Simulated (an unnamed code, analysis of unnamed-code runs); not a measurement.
# The vacancy V_O (F centre) in SiO2 (P3_121) at charge 0, part 2 of 2

One charge state (0) of a vacancy in SiO2 (P3_121), run in a cell of 72 host atoms with 1 O taken out.

unnamed code; plane-wave PAW DFT, r2SCAN; relaxation and single points of a defect supercell.

So far. Step 2 (Relaxation, r2SCAN): Among the atoms that came to bonding distance: Si12–Si27 2.44 Å (from 3.06).

### 3. Single point on the relaxed structure

Level of this step: plane-wave PAW DFT, r2SCAN; single point of a neutral defect supercell on the structure relaxed with r2SCAN (unnamed code).

This run also reports how far each state near the gap is spread.

q0.point/input.yaml

```yaml
crystal:
  checkpoint: "../q0.relax_smeared.run"
  host: checkpoint
basis:
  ecutwfc: 500
  xc_grid: 2
hamiltonian:
  xc: r2scan
kpoints:
  mp_grid: { grid: [1, 1, 1] }
scf:
  occupations: { method: fermi_dirac, width: 0.01 }
  max_iter: 60
output:
  forces: true
  eigenvalues: true
  charged_corrections:
    epsilon: [2.48, 2.48, 2.52]
    static_epsilon: [4.62, 4.62, 4.84]
    defect_position: [0.293448, 0.428007, 0.558907]
  eigenstates: { localisation: true }
  populations: true
  band_densities: [{ bands: [v1, v1] }, { bands: [c1, c1] }]
  write_density: true
  write_potential: true
  volumetric_format: npy
  elf: true
checkpoint:
  read: "../q0.relax_smeared.run"
  write: "../q0.point.run"
  compress: false
  write_wavefunctions: false
  write_every: 100000
```

Started as:

```sh
> dft run input.yaml --threads 4 --pin off --max-ram 7536MiB --backend cpu --events-out ev --progress --plain --runs-dir out
```

Numbers of over 12 decimals in the logs are rounded to 6 here.

What it wrote:

```text
[...]
crystal.checkpoint: the structure is that of <dir>, a `relax` run, at its step 8: its result, under r2scan at a charge of 0 e; 71 atoms read, 0 with a starting moment; crystal.structure_sha256 for this input is
[...]
Crystal: 71 atoms, lattice volume = 908.186 Å³
Basis set: ecut = 500 eV, 23025 PW (Γ), exchange–correlation on 144×144×160 points (8 copies of the dense FFT grid, shifted against one another)
Bands: 260, of which v1, the nominal top of the filled ones, is band 189 counted from 1 (188 counted from 0)
Symmetry: 1 space group operations
[...]
k-points: 1
[...]
SCF iter   1: F=—  HF=-42150.653819 eV  |F-HF|=—  |Δ(HF+E_count)|=         —  Δρ=1.01e-6  dr2=1.19e-8  dr2_τ=3.50e-10  ethr=9.96e-12  ⟨swp⟩=3.0  Hψ=620  notcnv=0
[...]
SCF iter   2: F=-42150.653819 eV  HF=-42150.653819 eV  |F-HF|=1.81e-9  |Δ(HF+E_count)|=   2.20e-9  Δρ=6.18e-7  dr2=4.51e-9  dr2_τ=1.24e-10  ethr=3.15e-12  ⟨swp⟩=7.0  Hψ=1247  notcnv=0
SCF 1 converged in 2 iterations: F = -42150.653819 eV  dr2 = 4.51e-9
[...]
SCF converged after 2 iterations
Free energy (F): -42150.653819 eV
[...]
Internal energy: -42150.653819 eV  (E = F + TS)
E sigma→0 (E₀):  -42150.653819 eV
Fermi energy:    5.586381 eV
[...]
--- Forces (eV/Å), atoms counted from 1 ---
  atom   1  Si     0.00045748     0.00069809    -0.00180340
  atom   2  Si    -0.00404115    -0.00081183    -0.00386422
  [... 3 atoms left out ...]
  atom   6  O     -0.00255097     0.00311262     0.00446920
  atom   7  O      0.00245315     0.00382834     0.00658357
  [... 4 atoms left out ...]
  atom  12  Si    -0.00021395    -0.00552196    -0.00094875
  atom  13  O     -0.00445857     0.00905174    -0.00238518
  [... 3 atoms left out ...]
  atom  17  O      0.00372250    -0.00085895    -0.00634909
  [... 4 atoms left out ...]
  atom  22  O      0.00083435    -0.00039430     0.00193676
  [... 4 atoms left out ...]
  atom  27  Si    -0.00198401     0.00167571     0.00391471
  [... 1 atom left out ...]
  atom  29  Si    -0.00068059     0.00343144    -0.00427465
  atom  30  O      0.00424633    -0.00595815     0.00034019
  atom  31  O     -0.00042098    -0.00448362    -0.00534821
  [... 40 atoms left out ...]
  max |Σ_I F_I| component: 1.91e-3 eV/Å
--- Band table (eV) ---
[...]
--- Löwdin populations: 71 sites ---
  site symbol       q [e]
     0     Si      2.1376
     1     Si      2.1400
  [... 3 atoms left out ...]
     5      O      6.8146
     6      O      6.8164
  [... 4 atoms left out ...]
    11     Si      2.5738
    12      O      6.8196
  [... 3 atoms left out ...]
    16      O      6.8175
  [... 4 atoms left out ...]
    21      O      6.8248
  [... 4 atoms left out ...]
    26     Si      2.5572
  [... 1 atom left out ...]
    28     Si      2.1404
    29      O      6.8182
    30      O      6.8127
  [... 40 atoms left out ...]
  spilling = 0.013558 (of n_electrons = 378.000000)
--- Band densities, each state counted as filled ---
  window                                       electrons  max residual (eV)  cut levels
  bands: [v1, v1]                               2.000000             2.3e-9           0
  bands: [c1, c1]                               2.000000             1.2e-5           0
```

Wall time 8.2 s (4 threads of Arm Neoverse V1, shared host); peak memory 1.2 GiB; 31 s of CPU time.

States next to the filling edge at the first k-point, on the run's own zero (eigenstates.tsv). The participation number counts the atoms that a state is spread over, of 71; bands count from 0.

```csv
spin,band,energy (eV),occupation,participation,largest share on,share
both,183,1.831,2.00,33.1,O58,0.06
both,184,1.861,2.00,29.5,O59,0.07
both,185,1.933,2.00,36.4,O69,0.05
both,186,1.946,2.00,27.4,O21,0.07
both,187,1.991,2.00,30.1,O6,0.09
both,188,2.501,2.00,8.0,Si12,0.21
both,189,8.672,0.00,66.1,O26,0.02
both,190,9.451,0.00,8.4,Si27,0.23
both,191,9.486,0.00,8.0,Si27,0.23
both,192,10.268,0.00,14.0,Si12,0.17
both,193,10.596,0.00,53.9,O53,0.04
```

Under r2SCAN at the zone centre alone, the highest filled state is spread over 8 of 71 atoms, and the lowest empty one, 6.17 eV above it, is spread over 66 of 71 atoms.

Löwdin populations of the atoms near the centre, and their excess over far atoms of the same element, which can also hold differences between inequivalent host sites (the log counts sites from 0):

```
atom  distance from the centre (Å)  electrons  excess
Si27                          1.24      2.557   0.420
Si12                          1.42      2.574   0.437
 O30                          2.13      6.818  -0.005
  O6                          2.41      6.815  -0.009
 O31                          2.44      6.813  -0.011
  O7                          2.45      6.816  -0.007
 O17                          2.55      6.817  -0.006
 O13                          2.69      6.820  -0.004
```

Smooth density of the highest filled band in the bc plane at fractional x = 0.293, through the centre, with atoms of Si and O within 0.45 Å of it.

Values in Å⁻³, 13 rows by 16 columns, each cell a mean:
```
0.00 0.00 0.00 0.00 0.00 0.00 0.00 0.00 0.00 0.00 0.00 0.00 0.00 0.00 0.00 0.00
0.00 0.00 0.00 0.00 0.00 0.00 0.00 0.00 0.00 0.00 0.00 0.00 0.00 0.00 0.00 0.00
0.00 0.00 0.00 0.00 0.00 0.00 0.00 0.00 0.00 0.01 0.00 0.00 0.00 0.00 0.00 0.00
0.00 0.00 0.00 0.00 0.00 0.01 0.01 0.00 0.00 0.00 0.00 0.00 0.00 0.00 0.00 0.00
0.00 0.00 0.02 0.02 0.01 0.08 0.16 0.10 0.01 0.00 0.00 0.00 0.00 0.00 0.00 0.00
0.00 0.00 0.01 0.01 0.02 0.19 0.28 0.17 0.02 0.02 0.02 0.01 0.00 0.00 0.00 0.00
0.00 0.00 0.00 0.00 0.01 0.04 0.09 0.04 0.01 0.00 0.01 0.00 0.00 0.00 0.00 0.00
0.00 0.00 0.00 0.00 0.00 0.00 0.00 0.00 0.00 0.00 0.00 0.00 0.00 0.00 0.00 0.00
0.00 0.00 0.00 0.00 0.00 0.00 0.00 0.00 0.00 0.00 0.00 0.00 0.00 0.00 0.00 0.00
0.00 0.00 0.00 0.00 0.00 0.00 0.00 0.00 0.00 0.00 0.00 0.00 0.00 0.00 0.00 0.00
0.00 0.00 0.00 0.00 0.00 0.00 0.00 0.00 0.00 0.00 0.00 0.00 0.00 0.00 0.00 0.00
0.00 0.00 0.00 0.00 0.00 0.00 0.00 0.00 0.00 0.00 0.00 0.00 0.00 0.00 0.00 0.00
0.00 0.00 0.00 0.00 0.00 0.00 0.00 0.00 0.00 0.00 0.00 0.00 0.00 0.00 0.00 0.00
```
Columns run along b (9.8 Å), rows up along c (10.8 Å). Atoms in or near the plane, at fractional coordinates: Si at (0.26, 0.00), O at (0.42, 0.06), Si at (0.28, 0.52), Si at (0.76, 0.00), O at (0.93, 0.07), Si at (0.47, 0.65), Si at (0.75, 0.49), O at (0.90, 0.57).

Smooth density of the lowest empty band in the bc plane at fractional x = 0.293, through the centre, with atoms of Si and O within 0.45 Å of it.

Values in units of 1e-2 Å⁻³, 13 rows by 16 columns, each cell a mean:
```
0.3 0.3 0.3 0.2 0.2 0.4 0.2 0.2 0.2 0.3 0.2 0.2 0.2 0.5 0.3 0.2
0.2 0.2 0.3 0.2 0.2 0.3 0.3 0.2 0.2 0.2 0.2 0.2 0.2 0.3 0.3 0.2
0.1 0.1 0.2 0.3 0.2 0.2 0.1 0.1 0.0 0.1 0.2 0.3 0.3 0.3 0.3 0.1
0.1 0.1 0.2 0.2 0.1 0.1 0.0 0.0 0.0 0.1 0.2 0.3 0.3 0.3 0.3 0.2
0.2 0.1 0.0 0.0 0.0 0.2 0.3 0.1 0.1 0.1 0.1 0.1 0.1 0.1 0.2 0.1
0.1 0.1 0.0 0.0 0.1 0.5 0.6 0.1 0.0 0.0 0.2 0.0 0.1 0.2 1.1 0.2
0.2 0.2 0.2 0.2 0.1 0.1 0.1 0.0 0.1 0.2 0.2 0.2 0.1 0.2 0.1 0.1
0.2 0.3 0.3 0.2 0.1 0.1 0.1 0.2 0.2 0.3 0.3 0.3 0.3 0.4 0.3 0.3
0.1 0.1 0.2 0.2 0.2 0.2 0.2 0.1 0.1 0.1 0.2 0.3 0.3 0.3 0.3 0.2
0.2 0.2 0.1 0.3 0.3 0.3 0.3 0.2 0.1 0.1 0.2 0.3 0.3 0.4 0.4 0.2
0.3 0.2 0.1 0.1 0.3 0.3 0.3 0.3 0.2 0.2 0.1 0.1 0.2 0.3 0.3 0.5
0.3 0.3 0.1 0.0 0.2 0.1 0.8 0.5 0.2 0.3 0.1 0.0 0.2 0.1 1.1 0.7
0.1 0.2 0.1 0.2 0.2 0.1 0.9 0.6 0.1 0.2 0.1 0.2 0.2 0.2 1.0 0.7
```
Columns run along b (9.8 Å), rows up along c (10.8 Å). Atoms in or near the plane, at fractional coordinates: Si at (0.26, 0.00), O at (0.42, 0.06), Si at (0.28, 0.52), Si at (0.76, 0.00), O at (0.93, 0.07), Si at (0.47, 0.65), Si at (0.75, 0.49), O at (0.90, 0.57).

ELF in the bc plane at fractional x = 0.293, through the centre, with atoms of Si and O within 0.45 Å of it. It is the smooth field of the valence electrons, not physical close to the nuclei.

Ten even steps from '_' (0.00) to '@' (0.99), each cell a mean:
```
::______..----::....--++**++::______..----::__..--++++==
________..--==--....____..________..--====--....________
..::______........__________________..::::......________
****==::________________..--====::__________________..==
%%%%##==..______________--**####++::________________--**
%%%%##==..____________..==##%%##**--..______________--##
####++::______________..--**####++::________________..==
..::::--==++==..__::====::::----::..::::______::====--..
::..==######**--::**@@@@##::..::++******--__::**##%%##**
==::++####%%##==--%%@@@@@@##::++##%%%%##++..==####++##%%
==..::++****++::..**@@@@@@##--==####%%##++..==%%##++##%%
::____..::::......::**%%%%++..::==****==..__..++##%%##**
__________..----::..::----..____............__..--====::
__________..----::....________________::::::....________
--==--..____....____________..::..____........________..
######++..________________--****++::________________..==
%%%%%%##==______________::**######++..______________::**
%%%%%%##--______________::**##%%##++::______________::**
**####==..______________..==**##**--..______________..--
..::::::::----..____::::::..::::::::--====..____::----::
--..--++**##**::__::**####**--..--**####**--__::**######
**::--**####**--..++####**%%**::--**######==..++##****%%
**::..--++++==::::##%%++++##**::..--++**++::::##%%++++%%
++..__....::......==%%%%%%%%**..____..::......==%%%%%%%%
```
Columns run along b (9.8 Å), rows up along c (10.8 Å). Atoms in or near the plane, at fractional coordinates: Si at (0.26, 0.00), O at (0.42, 0.06), Si at (0.28, 0.52), Si at (0.76, 0.00), O at (0.93, 0.07), Si at (0.47, 0.65), Si at (0.75, 0.49), O at (0.90, 0.57).

From the caveats of place-levels on the r2SCAN run of this state at the zone centre alone, each cut to its opening words:

- charge 0: its only k-point is the zone centre, where a defect's energies can be off by tenths of an eV or more
- charge 0: its displacements don't fall off away from the defect: farther atoms stand 0.055 Å off the host's places

### 4. Results

```
charge                                                                 : 0
total moment                                                           : none, the run has no spin polarisation
energy gained in the first finished relaxation of this state as set up : 3.85 eV, from the randomly displaced start
largest displacement from the ideal sites                              : 0.56 Å
atoms nearest to the centre                                            : Si 1.24, Si 1.42, O 2.13, O 2.41, O 2.44, O 2.45 Å
highest filled state at the first k-point                              : spread over 8 of 71 atoms
lowest empty state at the first k-point                                : 6.17 eV above it, spread over 66 of 71 atoms
```

**Reading.** At charge 0 the cell relaxes by 3.85 eV from its start (a figure that depends in part on that start) in its first finished relaxation; after the last one (r2SCAN) atoms stand up to 0.56 Å from the ideal sites; at the first k-point the highest filled state is spread over 8 of 71 atoms and the lowest empty one lies 6.17 eV above it. place-levels (r2SCAN) holds charge 0 at 0 μB. The energy fell by 3.855 eV from the randomly displaced start; against the sites as typed, O30 ends farthest off, by 0.56 Å, once the mean shift is taken out. Keep in mind: sampling at the zone centre alone can move energies of charged and open-shell states by tenths of an eV or more in cells of this size; r2SCAN makes the gap too small and tends to spread out bound carriers.

[Logs are printed without paths, hosts, clocks, repeated set-up lines and the standing remarks that a program may print on its own settings, such as how far it seeks lower states.]

[Hosts, paths, dates, database ids (printed as entryN), source tags and the programs' standing remarks are cut or masked in the printed files.]

[A defect's name tells the site on which it was built; relaxed atoms can leave that site.]

[For some hosts the program warned that the k-mesh of the response run may be too coarse for force constants and the static dielectric constant; such warnings are not shown here.]
